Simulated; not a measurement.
Consider MnGa2Se4, space group I-42m.

It takes space group I-42m (No. 121, tetragonal). Conventional cell: a = 5.467 Å, b = 5.467 Å, c = 11.667 Å, α = 90.00°, β = 90.00°, γ = 90.00°. Nearest to Mn lie 4 Se at 2.53 Å. Nearest to Ga lie 4 Se at 2.43 Å. Nearest to Se lie 2 Ga at 2.43 Å and 1 Mn at 2.53 Å. Farther neighbours and most contacts between anions are not listed.

```
Mn Ga Se
1.0
    -2.73372    2.73372    5.83343
     2.73372   -2.73372    5.83343
     2.73372    2.73372   -5.83343
Mn Ga Se
1 2 4
Direct
  0.50000 0.50000 0.00000
  0.75000 0.25000 0.50000
  0.25000 0.75000 0.50000
  0.35562 0.35562 0.46282
  0.89280 0.89280 0.53718
  0.10720 0.64438 0.00000
  0.64438 0.10720 0.00000
```

Level of theory: PBEsol with U = 4 eV on Mn d; plane-wave spin-polarised DFT, collinear, default PAW files, self-consistent single point. Run with cutoff 420 eV, 8×8×8 k-mesh, Fermi-Dirac occupations, smearing width 0.1 eV, initial order ferro +, supercell matrix ([1, 0, 0], [0, 1, 0], [0, 0, 1]), start orbitals atoms, PAW set soft 2, starting moments 4.5 0 0 0 0 0 0 μB. The run is spin-polarised. Functional: PBEsol with U = 4 eV on Mn d. The cell is a computed entry of a database, at its computed volume; whether it is the phase that this substance takes at low temperature was not checked, so the results belong to this structure alone.

Question: Give the site moment at this level of theory.

The site moments add up to 4.42 μB, near the cell's 5.00 μB; the rest lies between the atoms. Symmetry leaves 3 kinds of site among the 7 atoms, and equivalent atoms carry values of equal size. Of the site moment by atom, the largest in size is 4.36 μB, on Mn1.

Site moment by atom:

| atom | site moment (μB) |
| --- | --- |
| Mn1 | 4.36 |
| Ga2 | 0.02 |
| Ga3 | 0.02 |
| Se4 | 0.01 |
| Se5 | 0.01 |
| Se6 | 0.01 |
| Se7 | 0.01 |

The run (SCF, PBEsol+U, spin-polarised, MnGa2Se4, 7 atoms, k-mesh 8×8×8, cutoff 420 eV) took 50 s on 4 threads of Arm Neoverse V1, shared host.

[Logs and program files are shortened in this print: banners, set-up blocks, solver, clock and traceback lines can be left out without a mark of their own.]

[Logs are printed without paths, hosts, clocks, repeated set-up lines and the standing remarks that a program may print on its own settings, such as how far it seeks lower states.]

[Hosts, paths, dates, database ids (printed as entryN), source tags and the programs' standing remarks are cut or masked in the printed files.]

[Where a cell is said to come from a database of computed structures, the database is the Materials Project.]
